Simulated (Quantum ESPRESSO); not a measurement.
## CrPbO3: which magnetic order is lowest

A self-consistent run ends on one state, which hangs on the start. Several orders of CrPbO3 are started in Quantum ESPRESSO and their energies compared.

Method: PBEsol with U = 3.5 eV on Cr d (ortho-atomic projectors); plane waves with GBRV 1.5 PBEsol potentials, no spin-orbit coupling, in Quantum ESPRESSO 7.5.

Experimental background.

For PbCrO3, cubic perovskite (earlier literature sample), “Unraveling structural, electronic, and magnetic ambiguities in Pb1-deltaCrO3 with an insulating charge-transfer band structure” (2024, arxiv:2410.11649) quotes earlier work: moment (ordered Cr moment from earlier neutron diffraction) 2.2 μB [literature value quoted from earlier neutron diffraction; measurement temperature not …].

### 1. Set-up

The structure is cubic, space group Pm-3m (No. 221). The conventional cell has a = 4.011 Å, b = 4.011 Å, c = 4.011 Å, α = 90.00°, β = 90.00°, γ = 90.00°. Nearest to Cr lie 6 O at 2.01 Å. Nearest to Pb lie 12 O at 2.84 Å. Nearest to O lie 2 Cr at 2.01 Å. Farther neighbours and most contacts between anions are not listed.

The cell comes from Materials Project 2023-11-01, a database of computed structures, and need not be the stable phase.

### 2. Start 1: ferro +

The signs are those of the starting moments on the seeded atoms, the atoms that are given a moment.

pw.in

```
&CONTROL
  calculation = 'scf'
  prefix = 'pwscf'
  outdir = './tmp'
  pseudo_dir = './pseudo'
  disk_io = 'nowf'
/
&SYSTEM
  ibrav = 0
  celldm(1) = 8
  nat = 5
  ntyp = 3
  ecutwfc = 40
  ecutrho = 280
  nbnd = 34
  occupations = 'smearing'
  smearing = 'fd'
  degauss = 0.00367493
  nspin = 2
  starting_magnetization(1) = 0.2143
  starting_magnetization(2) = 0
  starting_magnetization(3) = 0
/
&ELECTRONS
  conv_thr = 1d-08
  electron_maxstep = 150
  mixing_beta = 0.3
/
ATOMIC_SPECIES
Cr     51.9961 cr_pbesol_v1.5.uspp.F.UPF
Pb    207.2000 pb_pbesol_v1.uspp.F.UPF
O      15.9990 o_pbesol_v1.2.uspp.F.UPF
CELL_PARAMETERS alat
   0.9475086788874    0.0000000000000    0.0000000000000
   0.0000000000000    0.9475086788874    0.0000000000000
   0.0000000000000    0.0000000000000    0.9475086788874
ATOMIC_POSITIONS crystal
Cr      0.0000000000    0.0000000000    0.0000000000
Pb      0.5000000000    0.5000000000    0.5000000000
O       0.0000000000    0.0000000000    0.5000000000
O       0.0000000000    0.5000000000    0.0000000000
O       0.5000000000    0.0000000000    0.0000000000
K_POINTS automatic
6 6 6 0 0 0
HUBBARD {ortho-atomic}
U Cr-3d 3.5000
```

The run is started by

```console
$ OMP_NUM_THREADS=1 mpirun -n 4 pw.x -nk 4 -in pw.in > pw.out
```

The program printed:

```text
Program PWSCF v.7.5 starts

     Message from routine setup:
     using ibrav=0 with symmetry is DISCOURAGED, use correct ibrav instead

     K-points division:     npool     =       4
     Subspace diagonalization in iterative solution of the eigenvalue problem:

     G-vector sticks info
     --------------------
     sticks:   dense  smooth     PW     G-vecs:    dense   smooth      PW
     Sum        1281     733    225                34457    14795    2553

     Using Slab Decomposition

     bravais-lattice index     =            0
     lattice parameter (alat)  =       8.0000  a.u.
     unit-cell volume          =     435.5315 (a.u.)^3
     number of atoms/cell      =            5
     number of atomic types    =            3
     number of electrons       =        46.00
     number of Kohn-Sham states=           34
     kinetic-energy cutoff     =      40.0000  Ry
     charge density cutoff     =     280.0000  Ry
     scf convergence threshold =      1.0E-08
     mixing beta               =       0.3000
     number of iterations used =            8  plain     mixing
     Exchange-correlation= SLA  PW   PSX  PSC
                           (   1   4  10   8   0   0   0)
     Hubbard projectors: ortho-atomic
     Hubbard parameters of DFT+U (Dudarev formulation) in eV:
     U(Cr-3d) =  3.5000

     Internal variables: lda_plus_u =T, lda_plus_u_kind = 0

     Internal variables: orbital_resolved =F, hub_pot_fix =F, apply_U = F

     celldm(1)=   8.000000  celldm(2)=   0.000000  celldm(3)=   0.000000
     celldm(4)=   0.000000  celldm(5)=   0.000000  celldm(6)=   0.000000

     crystal axes: (cart. coord. in units of alat)
               a(1) = (   0.947509   0.000000   0.000000 )
               a(2) = (   0.000000   0.947509   0.000000 )
               a(3) = (   0.000000   0.000000   0.947509 )

     reciprocal axes: (cart. coord. in units 2 pi/alat)
               b(1) = (  1.055399  0.000000  0.000000 )
               b(2) = (  0.000000  1.055399  0.000000 )
               b(3) = (  0.000000  0.000000  1.055399 )

     PseudoPot. # 1 for Cr read from file:
     cr_pbesol_v1.5.uspp.F.UPF
     Pseudo is Ultrasoft + core correction, Zval = 14.0
     Generated by new atomic code, or converted to UPF format
     Using radial grid of  857 points,  6 beta functions with:
                l(1) =   0
                l(2) =   0
                l(3) =   1
                l(4) =   1
                l(5) =   2
                l(6) =   2
     Q(r) pseudized with  8 coefficients,  rinner =    0.950   0.950   0.950
                                                       0.950   0.950

     PseudoPot. # 2 for Pb read from file:
     pb_pbesol_v1.uspp.F.UPF
     Pseudo is Ultrasoft + core correction, Zval = 14.0
     Generated by new atomic code, or converted to UPF format
     Using radial grid of  899 points,  6 beta functions with:
                l(1) =   0
                l(2) =   0
                l(3) =   1
                l(4) =   1
                l(5) =   2
                l(6) =   2
     Q(r) pseudized with  6 coefficients,  rinner =    1.000   1.000   1.000
                                                       1.000   1.000

     PseudoPot. # 3 for O  read from file:
     o_pbesol_v1.2.uspp.F.UPF
     Pseudo is Ultrasoft + core correction, Zval =  6.0
     Generated by new atomic code, or converted to UPF format
     Using radial grid of  737 points,  5 beta functions with:
                l(1) =   0
                l(2) =   0
                l(3) =   1
                l(4) =   1
                l(5) =   2
     Q(r) pseudized with  8 coefficients,  rinner =    0.900   0.900   0.900
                                                       0.900   0.900

     atomic species   valence    mass     pseudopotential
     Cr               14.00    51.99610     Cr( 1.00)
     Pb               14.00   207.20000     Pb( 1.00)
     O                 6.00    15.99900     O ( 1.00)

     Starting magnetic structure
     atomic species   magnetization
     Cr              0.214
     Pb              0.000
     O               0.000

     48 Sym. Ops., with inversion, found

   Cartesian axes

     site n.     atom                  positions (alat units)
         1        Cr     tau(   1) = (   0.0000000   0.0000000   0.0000000  )
         2        Pb     tau(   2) = (   0.4737543   0.4737543   0.4737543  )
         3        O      tau(   3) = (   0.0000000   0.0000000   0.4737543  )
         4        O      tau(   4) = (   0.0000000   0.4737543   0.0000000  )
         5        O      tau(   5) = (   0.4737543   0.0000000   0.0000000  )

     number of k points=    20  Fermi-Dirac smearing, width (Ry)=  0.0037
                       cart. coord. in units 2pi/alat
        k(    1) = (   0.0000000   0.0000000   0.0000000), wk =   0.0046296
        k(    2) = (   0.0000000   0.0000000   0.1758999), wk =   0.0277778
        k(    3) = (   0.0000000   0.0000000   0.3517998), wk =   0.0277778
        k(    4) = (   0.0000000   0.0000000  -0.5276997), wk =   0.0138889
        k(    5) = (   0.0000000   0.1758999   0.1758999), wk =   0.0555556
        [... 15 further k-points ...]

     Dense  grid:    34457 G-vectors     FFT dimensions: (  45,  45,  45)

     Smooth grid:    14795 G-vectors     FFT dimensions: (  32,  32,  32)

     Check: negative core charge=   -0.000005
     Generating pointlists ...
     new r_m :   0.1954 (alat units)  1.5634 (a.u.) for type    1
     new r_m :   0.2764 (alat units)  2.2110 (a.u.) for type    2
     new r_m :   0.1954 (alat units)  1.5634 (a.u.) for type    3

     Initial potential from superposition of free atoms

     starting charge      44.9979, renormalised to      46.0000

     negative rho (up, down):  8.738E-03 8.436E-03

     STARTING HUBBARD OCCUPATIONS:

     =================== HUBBARD OCCUPATIONS ===================
     ------------------------ ATOM    1 ------------------------
     Tr[ns(  1)] (up, down, total) =   3.40000  0.00000  3.40000
     Atomic magnetic moment for atom   1 =   3.40000
     [... lines left out ...]
     Number of occupied Hubbard levels =    3.4000

     Atomic wfc used for Hubbard projectors are orthogonalized

     Starting wfcs are   31 randomized atomic wfcs +    3 random wfcs

     Self-consistent Calculation

     iteration #  1     ecut=    40.00 Ry     beta= 0.30
     Davidson diagonalization with overlap
     ethr =  1.00E-02,  avg # of iterations =  4.5

     =================== HUBBARD OCCUPATIONS ===================
     ------------------------ ATOM    1 ------------------------
     Tr[ns(  1)] (up, down, total) =   2.70720  0.40054  3.10775
     Atomic magnetic moment for atom   1 =   2.30666
     [... lines left out ...]
     Number of occupied Hubbard levels =    3.1077

     negative rho (up, down):  7.818E-03 8.078E-03

     total energy              =    -435.48213286 Ry
     estimated scf accuracy    <       1.68631484 Ry

     total magnetization       =     2.00 Bohr mag/cell
     absolute magnetization    =     2.54 Bohr mag/cell

     iteration #  2     ecut=    40.00 Ry     beta= 0.30
     Davidson diagonalization with overlap
     ethr =  3.67E-03,  avg # of iterations =  1.8

     negative rho (up, down):  7.425E-03 8.020E-03

     total energy              =    -435.60025949 Ry
     estimated scf accuracy    <       1.89417411 Ry

     total magnetization       =     2.76 Bohr mag/cell
     absolute magnetization    =     3.37 Bohr mag/cell

     iteration #  3     ecut=    40.00 Ry     beta= 0.30
     Davidson diagonalization with overlap
     ethr =  3.67E-03,  avg # of iterations =  1.0

     negative rho (up, down):  6.978E-03 8.070E-03

     total energy              =    -435.84223427 Ry
     estimated scf accuracy    <       0.18857327 Ry

     total magnetization       =     2.00 Bohr mag/cell
     absolute magnetization    =     2.82 Bohr mag/cell

     [... further iterations left out ...]

     iteration # 11     ecut=    40.00 Ry     beta= 0.30
     Davidson diagonalization with overlap
     ethr =  2.01E-08,  avg # of iterations =  2.2

     negative rho (up, down):  6.918E-03 1.059E-02

     total energy              =    -435.86994935 Ry
     estimated scf accuracy    <       0.00000044 Ry

     total magnetization       =     2.00 Bohr mag/cell
     absolute magnetization    =     3.42 Bohr mag/cell

     iteration # 12     ecut=    40.00 Ry     beta= 0.30
     Davidson diagonalization with overlap
     ethr =  9.54E-10,  avg # of iterations =  4.1

     negative rho (up, down):  6.917E-03 1.059E-02

     total energy              =    -435.86994972 Ry
     estimated scf accuracy    <       0.00000014 Ry

     total magnetization       =     2.00 Bohr mag/cell
     absolute magnetization    =     3.41 Bohr mag/cell

     iteration # 13     ecut=    40.00 Ry     beta= 0.30
     Davidson diagonalization with overlap
     ethr =  2.96E-10,  avg # of iterations =  2.4

     negative rho (up, down):  6.917E-03 1.059E-02

     total energy              =    -435.86994987 Ry
     estimated scf accuracy    <       0.00000003 Ry

     total magnetization       =     2.00 Bohr mag/cell
     absolute magnetization    =     3.42 Bohr mag/cell

     iteration # 14     ecut=    40.00 Ry     beta= 0.30
     Davidson diagonalization with overlap
     ethr =  6.94E-11,  avg # of iterations =  1.3

     negative rho (up, down):  6.917E-03 1.059E-02

     Magnetic moment per site  (integrated on atomic sphere of radius R)
     atom   1 (R=0.195)  charge= 10.8408  magn=  2.2569
     atom   2 (R=0.276)  charge= 11.2621  magn= -0.0373
     atom   3 (R=0.195)  charge=  5.3895  magn= -0.2086
     atom   4 (R=0.195)  charge=  5.3895  magn= -0.2086
     atom   5 (R=0.195)  charge=  5.3895  magn= -0.2086

     End of self-consistent calculation

     =================== HUBBARD OCCUPATIONS ===================
     ------------------------ ATOM    1 ------------------------
     Tr[ns(  1)] (up, down, total) =   3.37650  0.65933  4.03584
     Atomic magnetic moment for atom   1 =   2.71717
     [... lines left out ...]
     Number of occupied Hubbard levels =    4.0358

     [... lines left out ...]
     the Fermi energy is     9.6039 ev

!    total energy              =    -435.86994993 Ry
     estimated scf accuracy    <          4.9E-09 Ry
     smearing contrib. (-TS)   =      -0.00182773 Ry
     internal energy E=F+TS    =    -435.86812221 Ry

     The total energy is F=E-TS. E is the sum of the following terms:
     one-electron contribution =    -135.67978571 Ry
     hartree contribution      =      96.54228010 Ry
     xc contribution           =    -106.55346502 Ry
     ewald contribution        =    -290.33678971 Ry
     Hubbard energy            =       0.15963812 Ry

     total magnetization       =     2.00 Bohr mag/cell
     absolute magnetization    =     3.42 Bohr mag/cell

     convergence has been achieved in  14 iterations

=------------------------------------------------------------------------------=
   JOB DONE.
=------------------------------------------------------------------------------=
```

Elapsed: 13 s, on 4 MPI ranks of Intel Xeon Platinum 8488C (Sapphire Rapids), shared host; peak memory 0.46 GiB.

Spin moment in the atom's sphere by atom:

| atom | spin moment in the atom's sphere (μB) |
| --- | --- |
| Cr1 | 2.26 |
| Pb2 | -0.04 |
| O3 | -0.21 |
| O4 | -0.21 |
| O5 | -0.21 |

Read from the output:

| Item | Value |
| --- | --- |
| smearing term TS | 0.02487 eV |
| magnetization | 2.001 μB |
| absolute magnetization | 3.415 μB |
| final state | ferromagnetic |

Spin density in the ac plane at fractional y = 0.000, with atoms of Cr and O within 0.2 Å of it.

Values in e/Å³, 14 rows by 14 columns, each cell a mean:
```
 2.7  1.4  0.2  0.0  0.0 -0.1 -0.3 -0.3 -0.2  0.0  0.0  0.1  0.8  2.7
 0.6  0.8  0.3  0.1  0.0 -0.1 -0.1 -0.1 -0.1  0.0  0.0  0.2  0.6  0.8
 0.1  0.2  0.1  0.0  0.0  0.0  0.0  0.0  0.0  0.0  0.0  0.1  0.2  0.1
 0.0  0.0  0.0  0.0  0.0  0.0  0.0  0.0  0.0  0.0  0.0  0.0  0.0  0.0
 0.0  0.0  0.0  0.0  0.0  0.0  0.0  0.0  0.0  0.0  0.0  0.0  0.0  0.0
-0.2 -0.1  0.0  0.0  0.0  0.0  0.0  0.0  0.0  0.0  0.0  0.0 -0.1 -0.2
-0.4 -0.2  0.0  0.0  0.0  0.0  0.0  0.0  0.0  0.0  0.0  0.0 -0.1 -0.3
-0.3 -0.2  0.0  0.0  0.0  0.0  0.0  0.0  0.0  0.0  0.0  0.0 -0.1 -0.3
-0.1 -0.1  0.0  0.0  0.0  0.0  0.0  0.0  0.0  0.0  0.0  0.0 -0.1 -0.1
 0.0  0.0  0.0  0.0  0.0  0.0  0.0  0.0  0.0  0.0  0.0  0.0  0.0  0.0
 0.0  0.1  0.0  0.0  0.0  0.0  0.0  0.0  0.0  0.0  0.0  0.0  0.1  0.0
 0.2  0.3  0.2  0.0  0.0  0.0  0.0  0.0  0.0  0.0  0.0  0.1  0.3  0.2
 1.1  1.2  0.3  0.1  0.0 -0.1 -0.2 -0.2 -0.1  0.0  0.0  0.2  0.8  1.4
 3.0  1.1  0.2  0.0  0.0 -0.1 -0.3 -0.4 -0.2  0.0  0.0  0.1  0.6  2.7
```
Columns run along a (4.0 Å), rows up along c (4.0 Å). Atoms in or near the plane, at fractional coordinates: Cr at (0.00, 0.00), O at (0.00, 0.50), O at (0.50, 0.00).

Valence density in the ac plane at fractional y = 0.000, with atoms of Cr and O within 0.2 Å of it. It is the smooth field of the valence electrons, not physical close to the nuclei.

Values in e/Å³, 14 rows by 14 columns, each cell a mean:
```
12 10  2  1  1  3  6  6  4  1  1  1  7 13
 7  4  1  0  1  1  3  3  2  1  0  1  3  7
 1  1  0  0  0  1  1  1  1  0  0  0  1  1
 1  0  0  0  0  0  0  0  0  0  0  0  0  1
 1  1  0  0  0  0  0  0  0  0  0  0  1  1
 4  2  1  0  0  0  0  0  0  0  0  1  2  4
 7  4  1  0  0  0  0  0  0  0  0  1  3  6
 6  4  1  0  0  0  0  0  0  0  0  1  3  6
 3  2  1  0  0  0  0  0  0  0  0  1  1  3
 1  1  0  0  0  0  0  0  0  0  0  0  1  1
 1  0  0  0  0  0  0  0  0  0  0  0  0  1
 2  1  0  0  0  1  1  1  1  0  0  0  1  2
11  6  1  0  1  2  4  4  2  1  0  1  4 10
 8 11  2  1  1  3  6  7  4  1  1  1  7 12
```
Columns run along a (4.0 Å), rows up along c (4.0 Å). Atoms in or near the plane, at fractional coordinates: Cr at (0.00, 0.00), O at (0.00, 0.50), O at (0.50, 0.00).

(Part 1 of 3 ends here.)

[Logs and program files are shortened in this print: banners, set-up blocks, solver, clock and traceback lines can be left out without a mark of their own.]

[Logs are printed without paths, hosts, clocks, repeated set-up lines and the standing remarks that a program may print on its own settings, such as how far it seeks lower states.]

[Hosts, paths, dates, database ids (printed as entryN), source tags and the programs' standing remarks are cut or masked in the printed files.]

[Where a cell is said to come from a database of computed structures, the database is the Materials Project.]
